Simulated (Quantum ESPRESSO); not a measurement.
# Simulated XPS, UPS and emission spectra of HgS, part 2 of 2

Wanted: projected DOS of HgS, weighted into photoemission and X-ray emission spectra, at several levels of theory.

Quantum ESPRESSO 7.5; DFT, PBE, plane waves, ultrasoft GBRV pseudopotentials, scalar-relativistic (the session's first sound run).

So far. Step 6 (With spin–orbit coupling: self-consistent run): The run ends at a pressure of 3.59 GPa, with forces up to 0.23 eV/Å. Step 10 (With LDA: self-consistent run): At this level the gap is 1.30 eV on the k-mesh of the self-consistent run, which can miss the band edges.

## (13) With LDA: bands

Input file bands.in:

```
&control
  calculation = 'bands'
  prefix = 'pes'
  outdir = './tmp'
  pseudo_dir = './pp'
  verbosity = 'high'
/
&system
  ibrav = 0
  nat = 6
  ntyp = 2
  ecutwfc = 40.0
  ecutrho = 200.0
  occupations = 'smearing'
  nbnd = 43
  smearing = 'fd'
  degauss = 0.00147
/
&electrons
  conv_thr = 3.6e-08
  mixing_beta = 0.5
  electron_maxstep = 120
  diago_full_acc = .true.
/
ATOMIC_SPECIES
Hg 200.5920 hg_lda_v1.uspp.F.UPF
S 32.0600 s_lda_v1.4.uspp.F.UPF
CELL_PARAMETERS angstrom
 4.145000000 0.000000000 0.000000000
 -2.072500000 3.589675299 0.000000000
 0.000000000 0.000000000 9.496000000
ATOMIC_POSITIONS crystal
Hg 0.280200000 0.280200000 0.000000000
Hg 0.000000000 0.719800000 0.333333333
Hg 0.719800000 0.000000000 0.666666667
S 0.511100000 0.511100000 0.500000000
S 0.000000000 0.488900000 0.833333333
S 0.488900000 0.000000000 0.166666667
K_POINTS crystal
93
 0.00000000 0.00000000 0.00000000 1
 0.05000000 0.00000000 0.00000000 1
 0.10000000 0.00000000 0.00000000 1
 0.15000000 0.00000000 0.00000000 1
 0.20000000 0.00000000 0.00000000 1
 0.25000000 0.00000000 0.00000000 1
 ! [... 85 more points ...]
 0.33333300 0.33333300 0.05000000 1
 0.33333300 0.33333300 0.00000000 1
```

Run with:

```
$ OMP_NUM_THREADS=1 mpirun -n 4 pw.x -nk 4 -in bands.in > bands.out
```

Wall time 80 s (4 MPI ranks of Arm Neoverse V2, shared host).

This step gave:

```yaml
gap_on_the_path: 1.300 eV
least_direct_gap_on_the_path: 1.337 eV
valence_top_on_path: 2.00e-4 eV
```

Electronic bands along the path, in eV, zero at the valence-band maximum; v1 is the highest filled band, c1 the lowest empty one:

| point | v4 | v3 | v2 | v1 | c1 | c2 | c3 | c4 |
| --- | --- | --- | --- | --- | --- | --- | --- | --- |
| Γ | -1.47 | -0.35 | -0.04 | -0.04 | 1.30 | 3.16 | 3.16 | 4.71 |
| halfway | -1.59 | -1.17 | -0.56 | -0.28 | 2.23 | 2.98 | 3.62 | 3.73 |
| M | -2.09 | -1.14 | -0.77 | -0.69 | 1.58 | 2.83 | 2.86 | 3.21 |
| halfway | -1.86 | -1.27 | -0.99 | -0.99 | 1.86 | 2.67 | 3.36 | 4.10 |
| K | -2.71 | -1.38 | -0.86 | -0.86 | 2.25 | 2.60 | 2.60 | 5.40 |
| halfway | -1.58 | -1.23 | -1.12 | -0.28 | 2.64 | 2.82 | 3.45 | 4.32 |
| Γ | -1.47 | -0.35 | -0.04 | -0.04 | 1.30 | 3.16 | 3.16 | 4.71 |
| halfway | -1.34 | -0.21 | -0.09 | 0.00 | 1.55 | 2.88 | 2.92 | 4.63 |
| A | -1.35 | -0.11 | -0.04 | -0.04 | 2.19 | 2.19 | 2.76 | 4.66 |
| halfway | -1.56 | -0.94 | -0.71 | -0.32 | 2.35 | 2.77 | 3.40 | 3.93 |
| L | -1.90 | -1.81 | -0.78 | -0.73 | 1.89 | 2.58 | 2.93 | 3.88 |
| halfway | -2.24 | -2.00 | -1.15 | -0.56 | 2.29 | 2.60 | 3.52 | 3.82 |
| H | -2.09 | -2.03 | -2.03 | -0.65 | 2.60 | 3.25 | 3.25 | 4.72 |
| halfway | -1.55 | -1.02 | -0.84 | -0.54 | 2.48 | 2.69 | 3.50 | 4.46 |
| A | -1.35 | -0.11 | -0.04 | -0.04 | 2.19 | 2.19 | 2.76 | 4.66 |
| jump to L | -1.90 | -1.81 | -0.78 | -0.73 | 1.89 | 2.58 | 2.93 | 3.88 |
| halfway | -1.97 | -1.54 | -0.87 | -0.63 | 1.98 | 2.22 | 3.14 | 3.52 |
| M | -2.09 | -1.14 | -0.77 | -0.69 | 1.58 | 2.83 | 2.86 | 3.21 |
| jump to H | -2.09 | -2.03 | -2.03 | -0.65 | 2.60 | 3.25 | 3.25 | 4.72 |
| halfway | -2.32 | -1.66 | -1.51 | -0.60 | 2.47 | 2.62 | 3.11 | 5.00 |
| K | -2.71 | -1.38 | -0.86 | -0.86 | 2.25 | 2.60 | 2.60 | 5.40 |

Side by side:

| quantity | this run | base run | difference |
| --- | --- | --- | --- |
| gap on the path (eV) | 1.3003 | 1.4248 | -0.125 |
| least direct gap on the path (eV) | 1.3366 | 1.4613 | -0.125 |

The two runs differ clearly in the gap on the path: 1.30 eV against 1.42 eV.

At this level the gap is 1.30 eV on the path.

## (14) Another try: self-consistent run

In this try the input is made faulty on purpose, to show what that does.

This step: DFT, PBE, plane waves, ultrasoft GBRV pseudopotentials, scalar-relativistic; changed: ecut_rho = 40 (Quantum ESPRESSO 7.5).

Input file scf.in:

```
&control
  calculation = 'scf'
  prefix = 'pes'
  outdir = './tmp'
  pseudo_dir = './pp'
  tprnfor = .true.
  tstress = .true.
/
&system
  ibrav = 0
  nat = 6
  ntyp = 2
  ecutwfc = 40.0
  ecutrho = 200.0
  occupations = 'smearing'
  nbnd = 43
  smearing = 'fd'
  degauss = 0.00147
  ecut_rho = 40
/
&electrons
  conv_thr = 3.6e-08
  mixing_beta = 0.5
  electron_maxstep = 50
/
ATOMIC_SPECIES
Hg 200.5920 hg_pbe_v1.uspp.F.UPF
S 32.0600 s_pbe_v1.4.uspp.F.UPF
CELL_PARAMETERS angstrom
 4.145000000 0.000000000 0.000000000
 -2.072500000 3.589675299 0.000000000
 0.000000000 0.000000000 9.496000000
ATOMIC_POSITIONS crystal
Hg 0.280200000 0.280200000 0.000000000
Hg 0.000000000 0.719800000 0.333333333
Hg 0.719800000 0.000000000 0.666666667
S 0.511100000 0.511100000 0.500000000
S 0.000000000 0.488900000 0.833333333
S 0.488900000 0.000000000 0.166666667
K_POINTS automatic
6 6 4 0 0 0
```

Run with:

```
$ OMP_NUM_THREADS=1 mpirun -n 4 pw.x -nk 4 -in scf.in > scf.out
```

Elapsed: 0.49 s, on 4 MPI ranks.

The input was rejected at the start.

The program's message: “Error in routine  read_namelists (1): bad line in namelist &system: "  ecut_rho = 40" (error could be in the previous line)”

A key was misspelt on purpose.

## (15) Another try: self-consistent run

This step: DFT, PBE, plane waves, ultrasoft GBRV pseudopotentials, scalar-relativistic; changed: K_POINTS = [1, 1, 1] (Quantum ESPRESSO 7.5).

scf.in: that of step 14 with these lines changed.

```diff
@@ -18,3 +18,2 @@
   degauss = 0.00147
-  ecut_rho = 40
 /
@@ -23,3 +22,3 @@
   mixing_beta = 0.5
-  electron_maxstep = 50
+  electron_maxstep = 80
 /
@@ -40,2 +39,2 @@
 K_POINTS automatic
-6 6 4 0 0 0
+1 1 1 0 0 0
```

Run with:

```
$ OMP_NUM_THREADS=1 mpirun -n 4 pw.x -in scf.in > scf.out
```

Run time: 2.6 s. Hardware: 4 MPI ranks; 10 s of CPU time.

Residual by cycle:

cycle, log10 residual and a bar from the least value:
```
        1        1.2 ##############################
        2        0.5 ############################
        3       -0.9 ######################
        4       -1.7 ##################
        5       -3.0 #############
        6       -3.7 ###########
        7       -5.0 ######
        8       -6.4
```

The SCF loop closed, but a setting was changed on purpose, so the numbers serve as a test and not as the result.

The fault put into the input: one k-point for a small cell (K_POINTS = [1, 1, 1]).

## (16) Another try: levels for the DOS

This step: DFT, PBE, plane waves, ultrasoft GBRV pseudopotentials, scalar-relativistic (Quantum ESPRESSO 7.5).

Input file nscf.in:

```
&control
  calculation = 'nscf'
  prefix = 'pes'
  outdir = './tmp'
  pseudo_dir = './pp'
  verbosity = 'high'
/
&system
  ibrav = 0
  nat = 6
  ntyp = 2
  ecutwfc = 40.0
  ecutrho = 200.0
  occupations = 'smearing'
  nbnd = 43
  smearing = 'fd'
  degauss = 0.00147
/
&electrons
  conv_thr = 3.6e-08
  mixing_beta = 0.5
  electron_maxstep = 80
  diago_full_acc = .true.
/
ATOMIC_SPECIES
Hg 200.5920 hg_pbe_v1.uspp.F.UPF
S 32.0600 s_pbe_v1.4.uspp.F.UPF
CELL_PARAMETERS angstrom
 4.145000000 0.000000000 0.000000000
 -2.072500000 3.589675299 0.000000000
 0.000000000 0.000000000 9.496000000
ATOMIC_POSITIONS crystal
Hg 0.280200000 0.280200000 0.000000000
Hg 0.000000000 0.719800000 0.333333333
Hg 0.719800000 0.000000000 0.666666667
S 0.511100000 0.511100000 0.500000000
S 0.000000000 0.488900000 0.833333333
S 0.488900000 0.000000000 0.166666667
K_POINTS automatic
12 12 4 0 0 0
```

Run with:

```
$ OMP_NUM_THREADS=1 mpirun -n 4 pw.x -nk 4 -in nscf.in > nscf.out
```

Wall time 51 s (4 MPI ranks).

The run finished; it serves as a test, and its numbers are not taken as the result.

## (17) Projected DOS and spectra

This step: DFT, PBE, plane waves, ultrasoft GBRV pseudopotentials, scalar-relativistic; changed: K_POINTS = [1, 1, 1] (Quantum ESPRESSO 7.5).

Input file projwfc.in:

```
&projwfc
  prefix = 'pes'
  outdir = './tmp'
  filpdos = 'pes'
  ngauss = 0
  degauss = 0.00735
  DeltaE = 0.05
  Emin = -21.52
  Emax = 20.48
/
```

Run with:

```
$ OMP_NUM_THREADS=1 mpirun -n 4 projwfc.x -nk 4 -in projwfc.in > projwfc.out
```

Wall time 2 s (4 MPI ranks).

The run finished. A setting was moved off its sound value on purpose, so it serves as a test and not as the result.

The fault put into the input: one k-point for a small cell (K_POINTS = [1, 1, 1]).

The two runs compared:

| quantity | this run | sound run | difference |
| --- | --- | --- | --- |
| gap from the DOS mesh (eV) | 1.104 | 1.425 | -0.321 |
| share of occupied states in no projected shell (of the occupied states in the window) | 0.0032 | 0.0031 | 1.0e-4 |

The two runs differ clearly in the gap from the DOS mesh: 1.10 eV against 1.43 eV.

## (18) Summary of results

- least gap on the mesh and the path: 1.43 eV
- strongest listed peak within 13 eV of the zero, at 1486.7 eV: 6.0 eV binding, mostly Hg 5d
- strongest listed peak within 13 eV of the zero, at 21.2 eV: 6.0 eV binding, mostly Hg 5d
- Hg 5d centre of the filled part: -6.18 eV (9.9 states an atom)
- PBE: gap 1.43 eV, highest Al Kα peak within 13 eV at 6.0 eV (Hg 5d)
- spin–orbit: gap 1.39 eV, highest Al Kα peak within 13 eV at 5.6 eV (Hg 5d)
- LDA: gap 1.30 eV, highest Al Kα peak within 13 eV at 6.1 eV (Hg 5d)

HgS is an insulator or semiconductor at the base level (gap 1.43 eV), and its valence spectrum changes with photon energy as the shells' cross sections do. At 21.2 eV the valence spectrum has its highest listed peaks within 10.7 eV at 0.7 eV (S 3p), 1.7 eV (S 3p), 4.1 eV (S 3p) and 6.0 eV (Hg 5d). At 1486.7 eV the valence spectrum has its highest listed peak within 13 eV at 6.0 eV (Hg 5d). The shell named is the one with most of the intensity, cross sections included, not always the one with most states there. With spin-orbit coupling on, the gap moves from 1.43 to 1.39 eV. With LDA, the gap moves from 1.43 to 1.30 eV. With LDA, the gap on the path moves from 1.42 to 1.30 eV. At 21.2 eV the area is led by Hg 5d (52 %), at 8047.8 eV by Hg 5d (88 %). These are Kohn–Sham levels; self-energy shifts and satellites are missing. Semilocal functionals underbind filled localised shells, so the Hg 5d peak should lie deeper in a measurement, and spin–orbit coupling splits d and f lines of heavy atoms. Each run has its own recipe for the spectra (widths, photon energies, in some runs the light), so peak heights and places can differ between runs for that reason too. Semilocal Kohn–Sham gaps are too small as a rule.

[Logs are printed without paths, hosts, clocks, repeated set-up lines and the standing remarks that a program may print on its own settings, such as how far it seeks lower states.]

[Hosts, paths, dates, database ids (printed as entryN), source tags and the programs' standing remarks are cut or masked in the printed files.]

[Maps of the electrostatic potential energy from the unnamed code leave out the sawtooth potential of an applied field or a dipole correction, so their vacuum need not be flat; work functions include it.]

[Peak lists hold at most the 14 tallest peaks of each spectrum; further lines can be left out.]
